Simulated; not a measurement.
# Al_H (−1) in a 128-atom cell of AlH3 (Fd-3m), part 2 of 3

Aim: the structure, spin and electronic states of Al_H in AlH3 (Fd-3m) with charge −1. The model is a cell of 128 host atoms with 1 H taken out and 1 Al put in.

Plane-wave PAW DFT, LDA, r2SCAN and PBEsol; relaxation and single points of a defect supercell at fixed charge in a uniform background.

So far: The structure; Relaxing the atoms, LDA.

**3. Single point**

Level of this step: plane-wave PAW DFT, LDA; single point of a charged defect supercell on the structure relaxed with LDA.

This run also reports how far each state near the gap is spread, and the spin density at the nuclei.

File qm1_M1.point/input.yaml:

```yaml
crystal:
  checkpoint: "../qm1_M1.relax.run"
  host: checkpoint
total_charge: -1
basis:
  ecutwfc: 420
  xc_grid: 2
hamiltonian:
  xc: lda
kpoints:
  mp_grid: { grid: [1, 1, 1] }
magnetization:
  spin_polarized: true
  initial_magnetization: 1
  spin_locking: { lock_magnetization: hard }
scf:
  occupations: { method: fermi_dirac, width: 0.01 }
  max_iter: 60
output:
  forces: true
  eigenvalues: true
  charged_corrections:
    epsilon: 3.71
    static_epsilon: 7.72
    defect_position: [0.347455, 0.347455, 0.652545]
  eigenstates: { localisation: true }
  populations: true
  efg: {}
checkpoint:
  write: "../qm1_M1.point.run"
  compress: false
  write_wavefunctions: false
  write_every: 100000
```

Command:

```console
$ dft run input.yaml --threads 4 --pin off --max-ram 6594MiB --backend cpu --events-out ev --progress --plain --runs-dir out
```

Numbers of over 12 decimals in the logs are rounded to 6 here.

Output:

```text
[...]
crystal.checkpoint: the structure is that of <dir>, a `relax` run, at its step 18: its result, under lda at a charge of -1 e; 128 atoms read, 0 with a starting moment; no density is read with it (checkpoint.read); crystal.structure_sha256 for this input is
[...]
Crystal: 128 atoms, lattice volume = 1433.417 Å³
Basis set: ecut = 420 eV, 27941 PW (Γ), exchange–correlation on 180×180×180 points (8 copies of the dense FFT grid, shifted against one another)
Bands: 226, of which v1, the nominal top of the filled ones, is band 98 counted from 1 (97 counted from 0)
Symmetry: 1 space group operations
[...]
k-points: 1
[...]
Starting moments: Σ|m| = 1 μB on 128 of 128 sites
[...]
SCF iter   1: F=—  HF=-18429.133148 eV  |F-HF|=—  |Δ(HF+E_count)|=         —  Δρ=3.65e-2 (↑3.58e-2 ↓3.65e-2)  dr2=6.36e1  dr2_m=9.61e-3  M=1.000 μB ∫|m|=1.013 μB  β_m=0.30  ethr=3.10e-3  ⟨swp⟩=6.0  Hψ=2260  notcnv=0  defer=126
[...]
SCF iter  10: F=-18403.706191 eV  HF=-18403.706191 eV  |F-HF|=9.71e-10  |Δ(HF+E_count)|=   7.07e-8  Δρ=3.07e-7 (↑3.07e-7 ↓2.13e-7)  dr2=9.92e-9  dr2_m=1.48e-10  M=1.000 μB ∫|m|=1.063 μB  ethr=5.13e-11  ⟨swp⟩=3.5  Hψ=1061  notcnv=0
SCF 1 converged in 10 iterations: F = -18403.706191 eV  dr2 = 9.92e-9
[...]
SCF converged after 10 iterations
[...]
Magnetization: 1.0000 μB (98.0000 up, 97.0000 down)
Absolute magnetization: 1.0651 μB (∫|ρ↑−ρ↓|, with the PAW one-centre terms)
[...]
Per-site moments (μB) at R_I (Å): [(0.00211238, 0.703170), (0.00211632, 0.703272), (0.018156, 0.706032), [... 125 left out ...]
Free energy (F): -18403.706191 eV
[...]
Internal energy: -18403.705898 eV  (E = F + TS)
E sigma→0 (E₀):  -18403.706045 eV
Entropy (-TS):   -0.000293 eV (-0.002 meV/atom)
Fermi energy:    2.711027 (↑ 2.731870, ↓ 1.813557) eV
[...]
--- Forces (eV/Å), atoms counted from 1 ---
  atom   1  Al    -0.00454625     0.00057819    -0.00006614
  atom   2  Al     0.00068980    -0.00720904    -0.00159664
  [... 10 atoms left out ...]
  atom  13  H      0.00291612     0.00243186    -0.00575732
  [... 1 atom left out ...]
  atom  15  H      0.00414746     0.00247493    -0.00534745
  [... 3 atoms left out ...]
  atom  19  Al    -0.00440692    -0.00652740     0.00763425
  atom  20  Al     0.00372480    -0.00119409     0.00133400
  [... 1 atom left out ...]
  atom  22  Al    -0.00228759     0.00104962     0.00722569
  atom  23  H      0.00172747     0.00269702     0.00190200
  [... 1 atom left out ...]
  atom  25  H      0.00278230     0.00285334     0.00322786
  atom  26  H     -0.00328785     0.00271863    -0.00192397
  [... 3 atoms left out ...]
  atom  30  H      0.00052575    -0.00131763    -0.00225636
  [... 1 atom left out ...]
  atom  32  H      0.00020008    -0.00012674     0.00082761
  [... 96 atoms left out ...]
  max |Σ_I F_I| component: 7.93e-6 eV/Å
--- PAW observables at the nuclei: V_zz in 10²¹ V/m², potentials from the cell's mean, atoms counted from 1 ---
  [... 24 lines on atoms farther from the defect left out ...]
  atom  13  H  V_zz =    +1.136727   η = 0.2312   by run symmetry: allowed
            electrostatic potential = -36.218053 V   contact ρ = 2.890086 e/Å³   contact ρ_s (e/Å³): all electrons -0.003372, valence -0.003379
  [... 2 lines on atoms farther from the defect left out ...]
  atom  15  H  V_zz =    +1.137307   η = 0.2305   by run symmetry: allowed
[...]
atom  19  Al V_zz =    -1.127732   η = 0.1943   by run symmetry: allowed
[...]
atom  20  Al V_zz =    -2.558165   η = 0.0515   by run symmetry: allowed
[...]
atom  22  Al V_zz =    +3.831508   η = 0.9385   by run symmetry: allowed
[...]
atom  23  H  V_zz =    +1.100712   η = 0.2487   by run symmetry: allowed
[...]
atom  25  H  V_zz =    +1.100968   η = 0.2488   by run symmetry: allowed
[...]
atom  26  H  V_zz =    +1.037692   η = 0.3416   by run symmetry: allowed
[...]
atom  30  H  V_zz =    +0.698403   η = 0.3302   by run symmetry: allowed
[...]
atom  32  H  V_zz =    +0.700668   η = 0.3245   by run symmetry: allowed
[...]
--- Charged-cell corrections in eV (Makov–Payne, q = -1.000 e, ε = 3.710 of the electrons, 7.720 with the ions) ---
[...]
E_corr1          = +0.497122  (monopole, q²α_M/2εL)
  F Makov-Payne    = n/a  (the rows are of the electrons' constant alone; dft place-levels tells what screens the charge)
[...]
--- Band table (eV) ---
[...]
--- Löwdin populations: 128 sites ---
  site symbol       q [e]    m [muB]
     0     Al      2.3641     0.0246
     1     Al      2.3641     0.0246
  [... 10 atoms left out ...]
    12      H      1.1799    -0.0007
  [... 1 atom left out ...]
    14      H      1.1799    -0.0007
  [... 3 atoms left out ...]
    18     Al      2.5767     0.0033
    19     Al      2.5498     0.0160
  [... 1 atom left out ...]
    21     Al      2.8452     0.1071
    22      H      1.1828     0.0001
  [... 1 atom left out ...]
    24      H      1.1827     0.0001
    25      H      1.1745    -0.0001
  [... 3 atoms left out ...]
    29      H      1.1591    -0.0009
  [... 1 atom left out ...]
    31      H      1.1591    -0.0009
  [... 96 atoms left out ...]
  spilling = 0.013199 (of n_electrons = 195.000000)
```

Elapsed: 34 s, on 4 threads of Arm Neoverse V2, shared host; peak memory 2.2 GiB; 2.1 min of CPU time.

Reading the cycles: dr2 is the Hartree energy of the density residual (eV), the measure of convergence; HF is the Harris–Foulkes estimate of the energy, which meets the free energy F at convergence.

From eigenstates.tsv, first k-point; energies on the run's zero. The participation number counts the atoms that a state is spread over, of 128; bands count from 0.

| spin | band | energy (eV) | occupation | participation | largest share on | share |
| --- | --- | --- | --- | --- | --- | --- |
| down | 91 | -1.238 | 1.00 | 31.3 | H6 | 0.12 |
| down | 92 | -1.221 | 1.00 | 42.1 | H12 | 0.10 |
| down | 93 | -0.542 | 1.00 | 21.1 | Al22 | 0.18 |
| down | 94 | 0.052 | 1.00 | 74.5 | H126 | 0.02 |
| down | 95 | 0.207 | 1.00 | 21.4 | Al22 | 0.19 |
| down | 96 | 0.875 | 1.00 | 12.9 | Al22 | 0.20 |
| down | 97 | 2.752 | 0.00 | 67.5 | Al22 | 0.05 |
| down | 98 | 2.828 | 0.00 | 72.0 | Al22 | 0.06 |
| down | 99 | 2.876 | 0.00 | 72.1 | Al99 | 0.05 |
| down | 100 | 2.894 | 0.00 | 68.4 | Al17 | 0.03 |
| down | 101 | 2.914 | 0.00 | 75.3 | Al100 | 0.05 |
| up | 92 | -1.234 | 1.00 | 45.3 | H12 | 0.09 |
| up | 93 | -0.576 | 1.00 | 19.9 | Al22 | 0.19 |
| up | 94 | 0.041 | 1.00 | 74.5 | H126 | 0.02 |
| up | 95 | 0.177 | 1.00 | 22.5 | Al22 | 0.18 |
| up | 96 | 0.846 | 1.00 | 13.2 | Al22 | 0.19 |
| up | 97 | 2.670 | 1.00 | 62.5 | Al22 | 0.05 |
| up | 98 | 2.794 | 0.00 | 71.0 | Al22 | 0.06 |
| up | 99 | 2.858 | 0.00 | 71.9 | Al99 | 0.05 |
| up | 100 | 2.886 | 0.00 | 69.1 | Al17 | 0.03 |
| up | 101 | 2.890 | 0.00 | 75.1 | Al100 | 0.04 |
| up | 102 | 2.917 | 0.00 | 67.2 | Al49 | 0.03 |

Under LDA at the zone centre alone, the highest filled state is spin up, spread over 63 of 128 atoms, and the lowest empty one, 0.08 eV above it, is spin down, spread over 67 of 128 atoms.

Löwdin populations of the atoms near the centre, and their excess over far atoms of the same element, which can also hold differences between inequivalent host sites (the log counts sites from 0):

| atom | distance from the centre (Å) | electrons | excess |
| --- | --- | --- | --- |
| Al19 | 1.51 | 2.577 | 0.211 |
| Al20 | 1.61 | 2.550 | 0.184 |
| Al22 | 1.62 | 2.845 | 0.479 |
| H30 | 2.12 | 1.159 | -0.035 |
| H32 | 2.12 | 1.159 | -0.035 |
| H15 | 2.26 | 1.180 | -0.014 |
| H13 | 2.26 | 1.180 | -0.014 |
| H23 | 2.54 | 1.183 | -0.011 |

The atoms' spheres hold 0.24 of the 1 μB, none over 0.02 μB.

Contact couplings A = (2/3) μ0 ge μB gN μN ρs / (2S h), for each element's most abundant magnetic isotope:

| atom | isotope | distance from the centre (Å) | contact spin density (e/Å³) | A (MHz) |
| --- | --- | --- | --- | --- |
| Al3 | 27Al | 4.77 | 2.93 | 506.2 |
| Al4 | 27Al | 4.73 | 1.76 | 303.2 |
| Al115 | 27Al | 6.56 | 1.59 | 274.9 |
| Al116 | 27Al | 6.56 | 1.30 | 224.1 |
| Al81 | 27Al | 3.83 | 0.974 | 168.2 |
| Al50 | 27Al | 3.83 | 0.966 | 166.9 |
| Al34 | 27Al | 3.81 | 0.743 | 128.3 |
| Al65 | 27Al | 3.81 | 0.737 | 127.3 |
| Al82 | 27Al | 5.90 | 0.721 | 124.5 |
| Al49 | 27Al | 5.90 | 0.720 | 124.4 |

**4. Levels and charges at this geometry, r2SCAN**

r2SCAN on the same structure is run to see how far the result rests on the functional, though not on the errors that semilocal functionals share. This run also reports how far each state near the gap is spread, and the spin density at the nuclei.

qm1_M1.r2scan/input.yaml, as its differences from qm1_M1.point/input.yaml of step 3:

```diff
@@ -5,6 +5,6 @@
 basis:
-  ecutwfc: 420
+  ecutwfc: 500
   xc_grid: 2
 hamiltonian:
-  xc: lda
+  xc: r2scan
 kpoints:
@@ -29,3 +29,3 @@
 checkpoint:
-  write: "../qm1_M1.point.run"
+  write: "../qm1_M1.r2scan.run"
   compress: false
```

Output:

```text
[...]
Warning: This run holds its total moment fixed (magnetization.spin_locking.lock_magnetization: hard) and mixes its density by anderson or broyden (scf.mixing.algorithm, typed or taken by auto). [...]
[...]
Crystal: 128 atoms, lattice volume = 1433.417 Å³
Basis set: ecut = 500 eV, 36325 PW (Γ), exchange–correlation on 192×192×192 points (8 copies of the dense FFT grid, shifted against one another)
Bands: 226, of which v1, the nominal top of the filled ones, is band 98 counted from 1 (97 counted from 0)
Symmetry: 1 space group operations
[...]
k-points: 1
[...]
Starting moments: Σ|m| = 1 μB on 128 of 128 sites
[...]
atom  32  H  V_zz =    +0.717530   η = 0.3067   by run symmetry: allowed
[...]
E_corr1          = +0.497122  (monopole, q²α_M/2εL)
[...]
--- Band table (eV) ---
[...]
--- Löwdin populations: 128 sites ---
  site symbol       q [e]    m [muB]
     0     Al      2.2068     0.0225
     1     Al      2.2068     0.0225
  [... 10 atoms left out ...]
    12      H      1.2271    -0.0028
  [... 1 atom left out ...]
    14      H      1.2271    -0.0028
  [... 3 atoms left out ...]
    18     Al      2.4575     0.0024
    19     Al      2.4363     0.0218
  [... 1 atom left out ...]
    21     Al      2.8595     0.1470
    22      H      1.2321    -0.0002
  [... 1 atom left out ...]
    24      H      1.2320    -0.0002
    25      H      1.2233    -0.0002
  [... 3 atoms left out ...]
    29      H      1.2036    -0.0053
  [... 1 atom left out ...]
    31      H      1.2035    -0.0054
  [... 96 atoms left out ...]
  spilling = 0.013996 (of n_electrons = 195.000000)
[key lines of the parts left out:]
SCF converged after 15 iterations
Magnetization: 1.0000 μB (98.0000 up, 97.0000 down)
Free energy (F): -19349.517108 eV
Fermi energy:    3.299115 (↑ 3.299382, ↓ 2.248556) eV
```

Run time: 90 s. Hardware: 4 threads; peak memory 3.4 GiB; 5.8 min of CPU time.

Under r2SCAN at the zone centre alone the largest force component on this structure is 0.17 eV/Å, so it isn't at rest in these settings.

Under r2SCAN at the zone centre alone, the highest filled state is spin up, spread over 52 of 128 atoms, and the lowest empty one, 0.23 eV above it, is spin up, spread over 62 of 128 atoms.

The atoms' spheres hold 0.19 of the 1 μB, none over 0.02 μB.

Contact couplings A = (2/3) μ0 ge μB gN μN ρs / (2S h), for each element's most abundant magnetic isotope:

| atom | isotope | distance from the centre (Å) | contact spin density (e/Å³) | A (MHz) |
| --- | --- | --- | --- | --- |
| Al3 | 27Al | 4.77 | 3.02 | 521.2 |
| Al4 | 27Al | 4.73 | 1.76 | 304.7 |
| Al115 | 27Al | 6.56 | 1.31 | 225.9 |
| Al81 | 27Al | 3.83 | 1.22 | 211.3 |
| Al50 | 27Al | 3.83 | 1.21 | 208.7 |

**5. Single point on the relaxed structure, PBEsol**

PBEsol on the same structure is run to see how far the result rests on the functional, though not on the errors that semilocal functionals share.

qm1_M1.pbesol/input.yaml, as its differences from qm1_M1.r2scan/input.yaml of step 4:

```diff
@@ -5,6 +5,6 @@
 basis:
-  ecutwfc: 500
+  ecutwfc: 420
   xc_grid: 2
 hamiltonian:
-  xc: r2scan
+  xc: pbesol
 kpoints:
@@ -25,7 +25,5 @@
     defect_position: [0.347455, 0.347455, 0.652545]
-  eigenstates: { localisation: true }
-  populations: true
-  efg: {}
 checkpoint:
-  write: "../qm1_M1.r2scan.run"
+  read: "../qm1_M1.relax.run"
+  write: "../qm1_M1.pbesol.run"
   compress: false
```

Output:

```text
[...]
Warning: checkpoint.read: hamiltonian.xc differs: saved lda, current pbesol; the SCF iterates under this deck's functional from the saved state
[...]
Crystal: 128 atoms, lattice volume = 1433.417 Å³
Basis set: ecut = 420 eV, 27941 PW (Γ), exchange–correlation on 180×180×180 points (8 copies of the dense FFT grid, shifted against one another)
Bands: 226, of which v1, the nominal top of the filled ones, is band 98 counted from 1 (97 counted from 0)
Symmetry: 1 space group operations
[...]
k-points: 1
[...]
Starting moments: Σ|m| = 1 μB on 128 of 128 sites; this step starts from the density that it was given
[...]
iter 1 solved again at ethr=9.60e-5 eV; its pass at ethr=3.10e-3 eV (dr2=1.87e-1 eV) is discarded
[...]
atom   1  Al    -0.00466393     0.00395951     0.00770092
  atom   2  Al     0.00406148    -0.00735856     0.00615672
  [... 10 atoms left out ...]
  atom  13  H     -0.01001688     0.04112013    -0.01505720
  [... 1 atom left out ...]
  atom  15  H      0.04277362    -0.01051374    -0.01470491
  [... 3 atoms left out ...]
  atom  19  Al     0.00107883    -0.00111518     0.02608877
  atom  20  Al     0.01123950     0.00635857     0.00430950
  [... 1 atom left out ...]
  atom  22  Al    -0.03488386    -0.03136590     0.09649014
  atom  23  H     -0.00389214    -0.04416921    -0.00328536
  [... 1 atom left out ...]
  atom  25  H     -0.04407851    -0.00282551    -0.00197446
  atom  26  H      0.04731280     0.00808816    -0.00693305
  [... 3 atoms left out ...]
  atom  30  H      0.01207992    -0.03278253    -0.02083755
  [... 1 atom left out ...]
  atom  32  H     -0.03137281     0.01133725    -0.01752349
  [... 96 atoms left out ...]
  max |Σ_I F_I| component: 2.33e-5 eV/Å
[...]
E_corr1          = +0.497122  (monopole, q²α_M/2εL)
[...]
--- Band table (eV) ---
[...]
[key lines of the parts left out:]
SCF converged after 7 iterations
Magnetization: 1.0000 μB (98.0000 up, 97.0000 down)
Free energy (F): -18790.134438 eV
Fermi energy:    2.943712 (↑ 2.955346, ↓ 2.024716) eV
```

Elapsed: 19 s, on 4 threads; peak memory 2.3 GiB; 74 s of CPU time.

Under PBEsol at the zone centre alone the largest force component on this structure is 0.10 eV/Å. Filled and empty levels lie 0.13 eV apart, against 0.08 eV under LDA at the same k-points.

The atoms' spheres hold 0.21 of the 1 μB, none over 0.02 μB.

**6. A twin run**

The first relaxation is repeated from another random start, with a change in its input.

File qm1_M1.try0/input.yaml:

```yaml
crystal:
  lattice:
    - [0.0, 4.47456488, 4.47456488]
    - [4.47456488, 0.0, 4.47456488]
    - [4.47456488, 4.47456488, 0.0]
  atoms:
    - { symbol: Al, position: [0.125, 0.625, 0.625] }
    - { symbol: Al, position: [0.625, 0.125, 0.625] }
    - { symbol: Al, position: [0.625, 0.625, 0.125] }
    - { symbol: Al, position: [0.625, 0.625, 0.625] }
    - { symbol: H, position: [0.30253662, 0.30253662, 0.69746338] }
    - { symbol: H, position: [0.69746338, 0.69746338, 0.30253662] }
    - { symbol: H, position: [0.30253662, 0.69746338, 0.30253662] }
    - { symbol: H, position: [0.69746338, 0.30253662, 0.69746338] }
    - { symbol: H, position: [0.69746338, 0.30253662, 0.30253662] }
    - { symbol: H, position: [0.30253662, 0.69746338, 0.69746338] }
    - { symbol: H, position: [0.94746338, 0.94746338, 0.55253662] }
    - { symbol: H, position: [0.55253662, 0.55253662, 0.94746338] }
    - { symbol: H, position: [0.94746338, 0.55253662, 0.94746338] }
    - { symbol: H, position: [0.55253662, 0.94746338, 0.55253662] }
    - { symbol: H, position: [0.55253662, 0.94746338, 0.94746338] }
    - { symbol: H, position: [0.94746338, 0.55253662, 0.55253662] }
  supercell: [2, 2, 2]
  defects: [{ substitution: { at: 21, symbol: Al } }]
total_charge: -1
basis:
  ecutwfc: 420
  xc_grid: 2
hamiltonian:
  xc: lda
kpoints:
  mp_grid: { grid: [1, 1, 1] }
magnetization:
  spin_polarized: true
  initial_magnetization: 1
  spin_locking: { lock_magnetization: hard }
scf:
  occupations: { method: fixed }
  max_iter: 60
output:
  forces: true
  charged_corrections:
    epsilon: 3.71
    static_epsilon: 7.72
    defect_position: [0.347455, 0.347455, 0.652545]
relax:
  f_tol: 0.05
  max_steps: 40
  random_displacement: { amplitude: 0.03, seed: 547 }
```

Output:

```text
[...]
Crystal: 128 atoms, lattice volume = 1433.417 Å³
Basis set: ecut = 420 eV, 27941 PW (Γ), exchange–correlation on 180×180×180 points (8 copies of the dense FFT grid, shifted against one another)
Bands: 226, of which v1, the nominal top of the filled ones, is band 98 counted from 1 (97 counted from 0)
Symmetry: 1 space group operations
k-points: 1
[...]
Starting moments: Σ|m| = 1 μB on 128 of 128 sites
[...]
SCF iter   1: F=—  HF=-18418.574281 eV  |F-HF|=—  |Δ(HF+E_count)|=         —  Δρ=3.70e-2 (↑3.67e-2 ↓3.70e-2)  dr2=7.07e1  dr2_m=4.82e-2  M=1.000 μB ∫|m|=1.023 μB  β_m=0.30  ethr=3.10e-3  ⟨swp⟩=5.0  Hψ=1490  notcnv=0  defer=246
[...]
SCF iter   9: F=-18391.009183 eV  HF=-18391.009184 eV  |F-HF|=5.70e-7  |Δ(HF+E_count)|=   1.21e-5  Δρ=5.27e-6 (↑5.27e-6 ↓5.04e-6)  dr2=3.50e-6  dr2_m=9.98e-9  M=1.000 μB ∫|m|=1.052 μB  ethr=1.86e-8  ⟨swp⟩=3.5  Hψ=794  notcnv=0
SCF 1 converged in 9 iterations: F = -18391.009183 eV  dr2 = 3.50e-6
[...]
relax step   1: F+E_penalty+E_count = -18391.00918324 eV  Δ(F+E_penalty+E_count) = +0.000e0 eV  max|allowed force component| = 1.454e1 eV/Å  Δτ_max = 0.0000 Å  (9 SCF iters, dr2 threshold 6.25e-5 eV, accepted)
[...]
relax step   2: F+E_penalty+E_count = -18398.18654355 eV  Δ(F+E_penalty+E_count) = -7.177e0 eV  max|allowed force component| = 7.176e0 eV/Å  Δτ_max = 0.1992 Å  (6 SCF iters, dr2 threshold 1.00e-4 eV, accepted)
[...]
[... 1 atom left out ...]
  atom  22  Al     0.03288774     0.03944951     0.01619852
  atom  23  H      0.00549975     0.00645643    -0.00543123
  atom  24  H     -0.00571705     0.00185455    -0.00852045
  [... 1 atom left out ...]
  atom  26  H      0.00409621    -0.00595173    -0.01047133
  [... 3 atoms left out ...]
  atom  30  H     -0.02527825     0.01108696    -0.00509269
  [... 1 atom left out ...]
  atom  32  H      0.01344146    -0.02870792    -0.00819002
  [... 96 atoms left out ...]
  max |Σ_I F_I| component: 6.40e-6 eV/Å
--- Charged-cell corrections in eV (Makov–Payne, q = -1.000 e, ε = 7.720) ---
[...]
E_corr1          = +0.238902  (monopole, q²α_M/2εL)
[...]
--- Band table (eV) ---
[...]
--- Relaxed structure (17 steps of the walk, 16 accepted, 0 SCFs on fresh bases) ---
  F+E_penalty+E_count = -18403.69290748 eV   max|allowed force component| = 3.945e-2 eV/Å
  atoms:
    - { symbol: Al, position: [0.064706, 0.312880, 0.310997] }
    - { symbol: Al, position: [0.312957, 0.064676, 0.310981] }
    [... 10 atoms left out ...]
    - { symbol: H, position: [0.475812, 0.284892, 0.482282] }
    [... 1 atom left out ...]
    - { symbol: H, position: [0.284963, 0.475771, 0.482391] }
    [... 3 atoms left out ...]
    - { symbol: Al, position: [0.311257, 0.311379, 0.579680] }
    - { symbol: Al, position: [0.306728, 0.306933, 0.803511] }
    [... 1 atom left out ...]
    - { symbol: Al, position: [0.437421, 0.437791, 0.573586] }
    - { symbol: H, position: [0.144575, 0.347654, 0.655001] }
    - { symbol: H, position: [0.346769, 0.141265, 0.858062] }
    [... 1 atom left out ...]
    - { symbol: H, position: [0.141108, 0.347098, 0.857956] }
    [... 3 atoms left out ...]
    - { symbol: H, position: [0.293389, 0.474637, 0.748682] }
    [... 1 atom left out ...]
    - { symbol: H, position: [0.474619, 0.293406, 0.748700] }
    [... 96 atoms left out ...]
[key lines of the parts left out:]
SCF converged after 8 iterations
Magnetization: 1.0000 μB (98.0000 up, 97.0000 down)
Free energy (F): -18403.692907 eV
Fermi energy:    2.650558 (↑ 2.650558, ↓ 0.888577) eV
```

Wall time 2.6 min (4 threads); peak memory 1.9 GiB.

The run converged with other settings, drawn as a test and not checked for convergence; the results below rest on the first set.

What was changed: loose forces.

Its energy stands 0.013 eV above that of the sound run.

(Part 2 of 3 ends here.)

[Logs are printed without paths, hosts, clocks, repeated set-up lines and the standing remarks that a program may print on its own settings, such as how far it seeks lower states.]

[Hosts, paths, dates, database ids (printed as entryN), source tags and the programs' standing remarks are cut or masked in the printed files.]

[A defect's name tells the site on which it was built; relaxed atoms can leave that site.]

[For some hosts the program warned that the k-mesh of the response run may be too coarse for force constants and the static dielectric constant; such warnings are not shown here.]
